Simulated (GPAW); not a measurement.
Cl (Cmce), treated twice.

Symmetry: Cmce, No. 64, orthorhombic system. The conventional cell has a = 6.290 Å, b = 4.500 Å, c = 8.210 Å, α = 90.00°, β = 90.00°, γ = 90.00°. Cl has 1 Cl at 2.02 Å nearest.

```
Cl
1.0
     3.14500   -2.25000    0.00000
     3.14500    2.25000    0.00000
     0.00000    0.00000    8.21000
Cl
4
Direct
  0.87000 0.13000 0.10000
  0.63000 0.37000 0.60000
  0.13000 0.87000 0.90000
  0.37000 0.63000 0.40000
```

The cell and positions come from the Crystallography Open Database and are kept as given unless a step says otherwise.

The first (GPAW, G0W0 on PBE, PAW, 4×4×2 mesh, 87 bands, screening to 48 eV, Godby-Needs plasmon pole) moved the gap on the mesh from 2.49 eV to 5.64 eV.

Q: What gap does the second give (GPAW, one-shot HSE06 on PBE, PAW, 4×4×2 mesh, static)?

4.11 eV, that is −1.53 eV from the first. A hybrid holds a fixed share of exchange, and no screening is computed.

The 4×4×2 mesh is coarse for this cell, which bears on the long-range parts of exchange and screening.

Measured cost of this study's runs, whether or not they are used above (GPAW, Cl, 4 atoms, cutoff 450 eV), all on 4 MPI ranks of Arm Neoverse V1, shared host:

| run | level | k-mesh | bands | screening cutoff | frequencies | wall time |
| --- | --- | --- | --- | --- | --- | --- |
| SCF | PBE | 6×6×4 | – | – | – | 21 s |
| states at fixed density | PBE | 4×4×2 | 198 | – | – | 67 s |
| G0W0 | PBE | 4×4×2 | 87 | 48 eV | plasmon pole | 28 s |
| hybrid levels | HSE06 on PBE | 4×4×2 | – | – | – | 3.4 s |

Each time is that of one step. Some steps read the files of earlier runs, which need not all be listed here.

[Paths, hosts, dates, memory and timing lines, banners, echoed tables and standing remarks are left out of the program output.]

[Logs are printed without paths, hosts, clocks, repeated set-up lines and the standing remarks that a program may print on its own settings, such as how far it seeks lower states.]

[Runs of the session that timed out or met a known fault of the program may be left out.]

[Hosts, paths, dates, database ids (printed as entryN), source tags and the programs' standing remarks are cut or masked in the printed files.]
